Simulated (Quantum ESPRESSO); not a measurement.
# TePb (Fm-3m): phonons against volume, part 4 of 8

Which modes of TePb drive its thermal expansion?

Quantum ESPRESSO 7.5; DFT LDA, scalar-relativistic, plane waves, GBRV ultrasoft pseudopotentials.

So far. Step 3 (Finding the static equilibrium): After the last step pw.x solved the final cell once more on a basis chosen for it, which moves the energy without moving the atoms. Step 4 (Ground state at this cell): On a basis chosen for the relaxed cell the pressure is 0.011 GPa, small enough for phonons.

### 5. Zone-centre response

In a polar crystal the Born charges and ε∞ give the long-range dipole term that a finite supercell misses.

The input, ph.in:

```
phonons
&inputph
   prefix = 'x'
   outdir = './tmp'
   fildyn = 'x.dyn'
   tr2_ph = 1.0d-18
   epsil = .true.
/
0.000000000 0.000000000 0.000000000
```

The input, scf.in:

```
&control
   calculation = 'scf'
   prefix = 'x'
   outdir = './tmp'
   pseudo_dir = './pseudo'
   tprnfor = .true.
   tstress = .true.
/
&system
   ibrav = 0
   nat = 2
   ntyp = 2
   ecutwfc = 40.0
   ecutrho = 240.0
   occupations = 'fixed'
   nbnd = 12
/
&electrons
   conv_thr = 1.0d-12
   mixing_beta = 0.7
   electron_maxstep = 100
/
ATOMIC_SPECIES
 Te    127.6000  Te.upf
 Pb    207.2000  Pb.upf
CELL_PARAMETERS angstrom
     0.000000000    3.186782073    3.186782073
     3.186782073    0.000000000    3.186782073
     3.186782073    3.186782073    0.000000000
ATOMIC_POSITIONS crystal
 Te     0.500000000   0.500000000   0.500000000
 Pb     0.000000000   0.000000000   0.000000000
K_POINTS automatic
 8 8 8 0 0 0
```

On the command line:

```
$ OMP_NUM_THREADS=1 mpirun -n 4 ph.x -nk 4 -in ph.in > ph.out
```

Log:

```text
[banner, memory and clock lines left out]
Program PHONON v.7.5

     ./tmp/x.save/

     IMPORTANT: XC functional enforced from input :
     Exchange-correlation= PZ
                           (   1   1   0   0   0   0   0)
     Any further DFT definition will be discarded
     Please, verify this is what you really want

     G-vector sticks info

     Check: negative core charge=   -0.000002

     negative rho (up, down):  1.605E-02 0.000E+00
     Reading collected, re-writing distributed wavefunctions in ./tmp/

     Number and degeneracy of irreps per q-point
       N         xq(1)         xq(2)         xq(3)   N irreps
       1   0.000000000   0.000000000   0.000000000       2
        3   3

     Calculation of q =    0.0000000   0.0000000   0.0000000

     phonons

     bravais-lattice index     =            0
     lattice parameter (alat)  =       8.5166  a.u.
     unit-cell volume          =     436.8011 (a.u.)^3
     number of atoms/cell      =            2
     number of atomic types    =            2
     kinetic-energy cut-off    =      40.0000  Ry
     charge density cut-off    =     240.0000  Ry
     convergence threshold     =      1.0E-18
     beta                      =       0.7000
     number of iterations used =            4
     Exchange-correlation= PZ
                           (   1   1   0   0   0   0   0)

     celldm(1)=    8.51660  celldm(2)=    0.00000  celldm(3)=    0.00000
     celldm(4)=    0.00000  celldm(5)=    0.00000  celldm(6)=    0.00000

     crystal axes: (cart. coord. in units of alat)
               a(1) = (  0.0000  0.7071  0.7071 )
               a(2) = (  0.7071  0.0000  0.7071 )
               a(3) = (  0.7071  0.7071  0.0000 )

     reciprocal axes: (cart. coord. in units 2 pi/alat)
               b(1) = ( -0.7071  0.7071  0.7071 )
               b(2) = (  0.7071 -0.7071  0.7071 )
               b(3) = (  0.7071  0.7071 -0.7071 )

     Atoms inside the unit cell:

     Cartesian axes

     site n.  atom      mass           positions (alat units)
        1  Te    127.6000   tau(    1) = (    0.70711    0.70711    0.70711  )
        2  Pb    207.2000   tau(    2) = (    0.00000    0.00000    0.00000  )

     Computing dynamical matrix for
                    q = (   0.0000000   0.0000000   0.0000000 )

     49 Sym.Ops. (with q -> -q+G )

     G cutoff =  440.9445  (  27317 G-vectors)     FFT grid: ( 45, 45, 45)
     G cutoff =  293.9630  (  15009 G-vectors)  smooth grid: ( 36, 36, 36)
     number of k points=    29
                       cart. coord. in units 2pi/alat
        k(    1) = (   0.0000000   0.0000000   0.0000000), wk =   0.0039062
        k(    2) = (   0.0883883   0.0883883  -0.0883883), wk =   0.0312500
        k(    3) = (   0.1767767   0.1767767  -0.1767767), wk =   0.0312500
        k(    4) = (   0.2651650   0.2651650  -0.2651650), wk =   0.0312500
        k(    5) = (  -0.3535534  -0.3535534   0.3535534), wk =   0.0156250
        k(    6) = (   0.1767767   0.0000000   0.0000000), wk =   0.0234375
        k(    7) = (   0.2651650   0.0883883  -0.0883883), wk =   0.0937500
        k(    8) = (   0.3535534   0.1767767  -0.1767767), wk =   0.0937500
        k(    9) = (  -0.2651650  -0.4419417   0.4419417), wk =   0.0937500
        k(   10) = (  -0.1767767  -0.3535534   0.3535534), wk =   0.0937500
        k(   11) = (  -0.0883883  -0.2651650   0.2651650), wk =   0.0937500
        k(   12) = (   0.0000000  -0.1767767   0.1767767), wk =   0.0468750
        k(   13) = (   0.3535534   0.0000000   0.0000000), wk =   0.0234375
        k(   14) = (   0.4419417   0.0883883  -0.0883883), wk =   0.0937500
        k(   15) = (  -0.1767767  -0.5303301   0.5303301), wk =   0.0937500
        k(   16) = (  -0.0883883  -0.4419417   0.4419417), wk =   0.0937500
[...]
k(   22) = (   0.3535534   0.1767767   0.0000000), wk =   0.0937500
        k(   23) = (  -0.2651650  -0.4419417   0.6187184), wk =   0.1875000
        k(   24) = (  -0.1767767  -0.3535534   0.5303301), wk =   0.0937500
        k(   25) = (  -0.1767767  -0.5303301   0.7071068), wk =   0.0937500
        k(   26) = (  -0.0883883  -0.4419417   0.6187184), wk =   0.1875000
        k(   27) = (   0.0000000  -0.3535534   0.5303301), wk =   0.0937500
        k(   28) = (  -0.7071068   0.1767767  -0.0000000), wk =   0.0468750
        k(   29) = (  -0.7071068   0.3535534   0.0000000), wk =   0.0234375

     PseudoPot. # 1 for Te read from file:
     ./pseudo/Te.upf
     Pseudo is Ultrasoft + core correction, Zval =  6.0
     Using radial grid of  891 points,  5 beta functions with:
                l(1) =   0
                l(2) =   0
                l(3) =   1
                l(4) =   1
                l(5) =   2
     Q(r) pseudized with  6 coefficients,  rinner =    1.800   1.800   1.800
                                                       1.800   1.800

     PseudoPot. # 2 for Pb read from file:
     ./pseudo/Pb.upf
     Pseudo is Ultrasoft + core correction, Zval = 14.0
     Using radial grid of  899 points,  6 beta functions with:
                l(1) =   0
                l(2) =   0
                l(3) =   1
                l(4) =   1
                l(5) =   2
                l(6) =   2
     Q(r) pseudized with  6 coefficients,  rinner =    1.000   1.000   1.000
                                                       1.000   1.000

     Mode symmetry, O_h (m-3m)  point group:

     Electric field:
     Dielectric constant
     Born effective charges as d Force / d E

     Atomic displacements:
     There are    2 irreducible representations

     Representation     1      3 modes -  To be done

     Representation     2      3 modes -  To be done

     Alpha used in Ewald sum =   2.3000

     negative rho (up, down):  1.605E-02 0.000E+00

     Electric Fields Calculation

      thresh= 1.000E-02 alpha_mix =  0.700 |ddv_scf|^2 =  3.456E-07

      thresh= 5.879E-05 alpha_mix =  0.700 |ddv_scf|^2 =  4.417E-08

      thresh= 2.102E-05 alpha_mix =  0.700 |ddv_scf|^2 =  2.650E-09

      thresh= 5.148E-06 alpha_mix =  0.700 |ddv_scf|^2 =  7.782E-11

      thresh= 8.821E-07 alpha_mix =  0.700 |ddv_scf|^2 =  5.943E-13

      thresh= 7.709E-08 alpha_mix =  0.700 |ddv_scf|^2 =  1.444E-15

      thresh= 3.800E-09 alpha_mix =  0.700 |ddv_scf|^2 =  5.042E-17

      thresh= 7.101E-10 alpha_mix =  0.700 |ddv_scf|^2 =  2.675E-19

     End of electric fields calculation

          Dielectric constant in cartesian axis

          (      36.638787008       0.000000000       0.000000000 )
          (      -0.000000000      36.638787008       0.000000000 )
          (       0.000000000       0.000000000      36.638787008 )

          Effective charges (d Force / dE) in cartesian axis without acoustic sum rule applied (asr)

           atom    1  Te    Mean Z*:       -5.99864
      Ex  (       -5.99864       -0.00000        0.00000 )
      Ey  (       -0.00000       -5.99864       -0.00000 )
      Ez  (        0.00000       -0.00000       -5.99864 )
           atom    2  Pb    Mean Z*:        5.92946
      Ex  (        5.92946        0.00000        0.00000 )
      Ey  (        0.00000        5.92946        0.00000 )
      Ez  (        0.00000        0.00000        5.92946 )

          Effective charges Sum: Mean:       -0.06918
             -0.06918        0.00000        0.00000
              0.00000       -0.06918       -0.00000
              0.00000       -0.00000       -0.06918

          Effective charges (d Force / dE) in cartesian axis with asr applied:
           atom    1  Te    Mean Z*:       -5.96405
      E*x (       -5.96405       -0.00000       -0.00000 )
      E*y (       -0.00000       -5.96405       -0.00000 )
      E*z (       -0.00000       -0.00000       -5.96405 )
           atom    2  Pb    Mean Z*:        5.96405
      E*x (        5.96405        0.00000        0.00000 )
      E*y (        0.00000        5.96405        0.00000 )
      E*z (        0.00000        0.00000        5.96405 )

     Representation #   1 modes #   1   2   3

     Self-consistent Calculation

      thresh= 1.000E-02 alpha_mix =  0.700 |ddv_scf|^2 =  1.570E-06

      thresh= 1.253E-04 alpha_mix =  0.700 |ddv_scf|^2 =  5.966E-07

      thresh= 7.724E-05 alpha_mix =  0.700 |ddv_scf|^2 =  3.738E-10

      thresh= 1.933E-06 alpha_mix =  0.700 |ddv_scf|^2 =  1.939E-11

      thresh= 4.403E-07 alpha_mix =  0.700 |ddv_scf|^2 =  7.649E-13

      thresh= 8.746E-08 alpha_mix =  0.700 |ddv_scf|^2 =  1.332E-15

      thresh= 3.650E-09 alpha_mix =  0.700 |ddv_scf|^2 =  6.475E-17

      thresh= 8.047E-10 alpha_mix =  0.700 |ddv_scf|^2 =  3.095E-19

     End of self-consistent calculation

     Convergence has been achieved

     Representation #   2 modes #   4   5   6

     Self-consistent Calculation

      thresh= 1.000E-02 alpha_mix =  0.700 |ddv_scf|^2 =  2.886E-08

      thresh= 1.699E-05 alpha_mix =  0.700 |ddv_scf|^2 =  4.708E-09

      thresh= 6.861E-06 alpha_mix =  0.700 |ddv_scf|^2 =  2.560E-10

      thresh= 1.600E-06 alpha_mix =  0.700 |ddv_scf|^2 =  8.570E-12

      thresh= 2.927E-07 alpha_mix =  0.700 |ddv_scf|^2 =  3.813E-14

      thresh= 1.953E-08 alpha_mix =  0.700 |ddv_scf|^2 =  6.453E-16

      thresh= 2.540E-09 alpha_mix =  0.700 |ddv_scf|^2 =  8.842E-18

      thresh= 2.974E-10 alpha_mix =  0.700 |ddv_scf|^2 =  7.911E-20

     End of self-consistent calculation

     Convergence has been achieved

     Number of q in the star =    1
     List of q in the star:
          1   0.000000000   0.000000000   0.000000000

          Dielectric constant in cartesian axis

          (      36.638787008       0.000000000       0.000000000 )
          (      -0.000000000      36.638787008       0.000000000 )
          (       0.000000000       0.000000000      36.638787008 )

          Effective charges (d Force / dE) in cartesian axis without acoustic sum rule applied (asr)

           atom    1  Te    Mean Z*:       -5.99864
      Ex  (       -5.99864       -0.00000        0.00000 )
      Ey  (       -0.00000       -5.99864       -0.00000 )
      Ez  (        0.00000       -0.00000       -5.99864 )
           atom    2  Pb    Mean Z*:        5.92946
      Ex  (        5.92946        0.00000        0.00000 )
      Ey  (        0.00000        5.92946        0.00000 )
      Ez  (        0.00000        0.00000        5.92946 )

          Effective charges Sum: Mean:       -0.06918
             -0.06918        0.00000        0.00000
              0.00000       -0.06918       -0.00000
              0.00000       -0.00000       -0.06918

          Effective charges (d Force / dE) in cartesian axis with asr applied:
           atom    1  Te    Mean Z*:       -5.96405
      E*x (       -5.96405       -0.00000       -0.00000 )
      E*y (       -0.00000       -5.96405       -0.00000 )
      E*z (       -0.00000       -0.00000       -5.96405 )
           atom    2  Pb    Mean Z*:        5.96405
      E*x (        5.96405        0.00000        0.00000 )
      E*y (        0.00000        5.96405        0.00000 )
      E*z (        0.00000        0.00000        5.96405 )

     Diagonalizing the dynamical matrix

     q = (    0.000000000   0.000000000   0.000000000 )

 **************************************************************************
     freq (    1) =      -0.141544 [THz] =      -4.721397 [cm-1]
     freq (    2) =      -0.141544 [THz] =      -4.721397 [cm-1]
     freq (    3) =      -0.141544 [THz] =      -4.721397 [cm-1]
     freq (    4) =       1.276616 [THz] =      42.583337 [cm-1]
     freq (    5) =       1.276616 [THz] =      42.583337 [cm-1]
     freq (    6) =       1.276616 [THz] =      42.583337 [cm-1]
 **************************************************************************

     Mode symmetry, O_h (m-3m)  point group:

     freq (   1-   3) =         -4.7  [cm-1]   --> T_1u G_15  G_4- I
     freq (   4-   6) =         42.6  [cm-1]   --> T_1u G_15  G_4- I
```

Elapsed: 2.1 min, on 4 MPI ranks of Arm Neoverse V1, shared host.

This step gave:

```
Γ frequencies : -4.72, -4.72, -4.72, 42.58, 42.58, 42.58 cm⁻¹ (negative: imaginary)
Γ symmetry    : T_1u G_15 G_4- I, T_1u G_15 G_4- I, T_1u G_15 G_4- I, T_1u G_15 G_4- I, T_1u G_15 G_4- I, T_1u G_15 G_4- I
```

ε∞:

```
36.64  0.00  0.00
 0.00 36.64  0.00
 0.00  0.00 36.64
```

Born charge (rows field, columns displacement), before the sum rule (e), principal values of the symmetric part by kind of site:

```csv
atom,atoms with these values,low,middle,high,mean
Te1,1,-6.00,-6.00,-6.00,-6.00
Pb2,1,5.93,5.93,5.93,5.93
```

In full for Te1:

```
-6.00  0.00  0.00
 0.00 -6.00  0.00
 0.00  0.00 -6.00
```

The Born charges sum to zero within 0.069 e; the rest is removed before use. Acoustic frequencies in this log differ from zero by the error of the sum rule, which ph.x does not impose.

(Continued in part 5 of 8.)

[Logs are printed without paths, hosts, clocks, repeated set-up lines and the standing remarks that a program may print on its own settings, such as how far it seeks lower states.]

[Hosts, paths, dates, database ids (printed as entryN), source tags and the programs' standing remarks are cut or masked in the printed files.]

[A step with changed settings may run another functional than the one named; its input shows which.]

[Pressures of single members of a volume series are the stress at the run's cutoff; with an incomplete basis they can lie off −dE/dV of the same runs, and they are not shown converged.]
